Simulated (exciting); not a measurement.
Consider SnS, space group Fm-3m.

```cif
data_structure
_symmetry_space_group_name_H-M 'P 1'
_symmetry_Int_Tables_number 1
_cell_length_a 4.1012
_cell_length_b 4.1012
_cell_length_c 4.1012
_cell_angle_alpha 60.000
_cell_angle_beta 60.000
_cell_angle_gamma 60.000
_cell_volume 48.78
loop_
_atom_site_label
_atom_site_type_symbol
_atom_site_fract_x
_atom_site_fract_y
_atom_site_fract_z
_atom_site_occupancy
Sn1 Sn 0.50000 0.50000 0.50000 1
S2 S 0.00000 0.00000 0.00000 1
```

Absorber: atom 1, with 6 S at 2.90 Å (octahedral, site symmetry m-3m). Method: exciting, all-electron LAPW+lo, LDA, exchange and screened direct term (singlet BSE), 4×4×4 shifted k points, 19 conduction bands, |G+q| up to 3 bohr⁻¹ (2 in the exchange term), full RPA screening with nempty = 41, Lorentzian half width 1.38 eV.

**Question.** What does the Sn L₃ spectrum look like, and is there a bound core exciton?

Bound core exciton? No bright one: the first bright state (over 5 % of the brightest) lies at 1.53 eV from the Kohn–Sham onset; weaker or dark states reach down to -0.23 eV. Maxima (height): 10.0 eV (0.92), 13.3 eV (1.00) and 17.7 eV (0.93).

Energy from the Kohn–Sham onset, core level to the lowest empty state found on the meshes used; Im ε in relative units:

```
E (eV)  Im ε
  -7.0  0.03
  -6.5  0.03
  -6.0  0.03
  -5.5  0.03
  -5.0  0.04
  -4.5  0.04
  -4.0  0.04
  -3.5  0.05
  -3.0  0.05
  -2.5  0.06
  -2.0  0.07
  -1.5  0.08
  -1.0  0.09
  -0.5  0.11
   0.0  0.13
   0.5  0.16
   1.0  0.19
   1.5  0.24
   2.0  0.29
   2.5  0.34
   3.0  0.37
   3.5  0.39
   4.0  0.42
   4.5  0.46
   5.0  0.52
   5.5  0.57
   6.0  0.61
   6.5  0.65
   7.0  0.69
   7.5  0.74
   8.0  0.80
   8.5  0.86
   9.0  0.90
   9.5  0.92
  10.0  0.92
  10.5  0.92
  11.0  0.91
  11.5  0.91
  12.0  0.92
  12.5  0.96
  13.0  0.99
  13.5  1.00
  14.0  0.97
  14.5  0.92
  15.0  0.87
  15.5  0.85
  16.0  0.85
  16.5  0.88
  17.0  0.91
  17.5  0.93
  18.0  0.93
  18.5  0.91
```

Binding energies aren't converged on 64 k points, and fine structure above the first lines is partly noise of the mesh. The kernel cutoff is low for a compact core orbital, so the effect of exchange is a lower bound. The zero comes from the shifted mesh, which comes near the band minimum without meeting it. The conduction states carry no spin here, so the exchange coupling to the spinor core hole is only partly held. This core level is treated alone, with no coupling to its spin–orbit partner. The Kohn–Sham onset, 3852 eV, is no photon energy (tabulated edge of the element: 3929 eV): the scale needs a rigid shift. Bands and screening come from semilocal DFT, whose small gap overscreens. Vibrations and energy-dependent lifetimes are left out. The structure is a published determination, not relaxed.

Measured cost of this study's runs, whether or not they are used above (exciting, LDA, LAPW, SnS, 2 atoms, k-mesh 4×4×4), all on 2 MPI ranks of Intel Xeon at 2.50GHz (Skylake/Cascade Lake), shared host:

| run | empty bands | runs | wall time |
| --- | --- | --- | --- |
| SCF | – | 2 | 26 to 28 s each |
| core-level BSE | 19 | 1 | 34 min |

Each time is that of one step. Some steps read the files of earlier runs, which need not all be listed here.

[Banner, clock and machine lines of the logs are left out without a mark of their own.]

[Logs are printed without paths, hosts, clocks, repeated set-up lines and the standing remarks that a program may print on its own settings, such as how far it seeks lower states.]

[Hosts, paths, dates, database ids (printed as entryN), source tags and the programs' standing remarks are cut or masked in the printed files.]
